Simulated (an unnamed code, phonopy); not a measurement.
Records of electronic-structure calculations.

```
! title: KTaO3 (Pm-3m): phonons against volume
! method: DFT LDA, scalar-relativistic, plane waves, PAW; PAW set soft_1
! program: the unnamed code and phonopy 4.10.0
! settings of one run: cutoff 420 eV, 8×8×8 k-mesh, fixed occupations, search for lower states off, 2×2×2 q-mesh, PAW set soft 1
! cost: 14 runs, 69 s in all on 1 × NVIDIA GB200 with 18 threads of Arm Neoverse V2, shared host (the runs of this entry)
! volume expansion coefficient at 300 K: 22.58 1e-6/K
! isothermal bulk modulus at 300 K: 181.8 GPa
! C_P at 300 K: 20.47 J/mol-atom/K
! Grüneisen parameter at 300 K: 1.519
! mean mode Grüneisen parameter at 300 K: 1.23
CELL_PARAMETERS angstrom
3.95136 0.00000 0.00000
0.00000 3.95136 0.00000
0.00000 0.00000 3.95136
ATOMIC_POSITIONS crystal
K 0.50000 0.50000 0.50000
Ta 0.00000 0.00000 0.00000
O 0.50000 0.00000 0.00000
O 0.00000 0.50000 0.00000
O 0.00000 0.00000 0.50000
```

[Logs are printed without paths, hosts, clocks, repeated set-up lines and the standing remarks that a program may print on its own settings, such as how far it seeks lower states.]

[Hosts, paths, dates, database ids (printed as entryN), source tags and the programs' standing remarks are cut or masked in the printed files.]

[A step with changed settings may run another functional than the one named; its input shows which.]
